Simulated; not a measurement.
An input for the program (ZnGeP2 (I-42d)):

```yaml
crystal:
  lattice:
    - [-2.73, 2.73, 5.38]
    - [2.73, -2.73, 5.38]
    - [2.73, 2.73, -5.38]
  atoms:
    - { symbol: Zn, position: [0.0, 0.0, 0.0] }
    - { symbol: Zn, position: [0.75, 0.25, 0.5] }
    - { symbol: Ge, position: [0.5, 0.5, 0.0] }
    - { symbol: Ge, position: [0.25, 0.75, 0.5] }
    - { symbol: P, position: [0.375, 0.3778799897, 0.5028799897] }
    - { symbol: P, position: [0.6221200103, 0.125, 0.9971200103] }
    - { symbol: P, position: [0.875, 0.8721200103, 0.4971200103] }
    - { symbol: P, position: [0.1278799897, 0.625, 0.0028799897] }
kpoints:
  mp_grid: { grid: [4, 4, 4] }
  band_path:
    path:
      - [0.0, 0.0, 0.0]
      - [0.0, 0.0, 0.5]
      - [0.25, 0.25, 0.25]
      - [0.0, 0.5, 0.0]
      - [0.5, 0.5, -0.5]
      - [0.31437256, 0.68562744, -0.31437256]
      - [-0.31437256, 0.31437256, 0.31437256]
      - [-0.12874511, 0.12874511, 0.5]
    npoints: 1
hamiltonian:
  xc: hf
scf:
  occupations: { method: fixed }
  n_extra_bands: 6
output:
  eigenvalues: true
  write_density: true
  write_potential: true
  elf: true
  volumetric_format: npy
```

The database entry behind the starting cell differs from later determinations by our own check (c about 0.5 % long), so it need not match the best structure at ambient conditions.

```sh
dft run input.yaml --threads 3 --pin off --max-ram 92160MiB --backend cuda --events-out ev --progress --plain --runs-dir out --devices 1 --max-vram 13GiB
```

How long will it take on 1 × NVIDIA H100 80GB HBM3 (shared by 6 runs) with 3 threads of AMD EPYC 7R13 (Zen 3), shared host, and how much memory?

It took 44 s; on shared hardware allow 22 s to 87 s. Peak host memory was 1.8 GiB. The sizes that set the cost: 3081 plane waves a state, 13 irreducible k points and 22 SCF cycles.

Exact exchange couples every pair of k points and filled bands, so it costs far more than a semilocal run.

[Paths, hosts, dates, memory and timing lines, banners, echoed tables and standing remarks are left out of the program output.]

[Logs are printed without paths, hosts, clocks, repeated set-up lines and the standing remarks that a program may print on its own settings, such as how far it seeks lower states.]

[Runs of the session that timed out or met a known fault of the program may be left out.]

[Cells called generated may have been cut or substituted from an entry of the Crystallography Open Database or the Materials Project.]

[Hosts, paths, dates, database ids (printed as entryN), source tags and the programs' standing remarks are cut or masked in the printed files.]
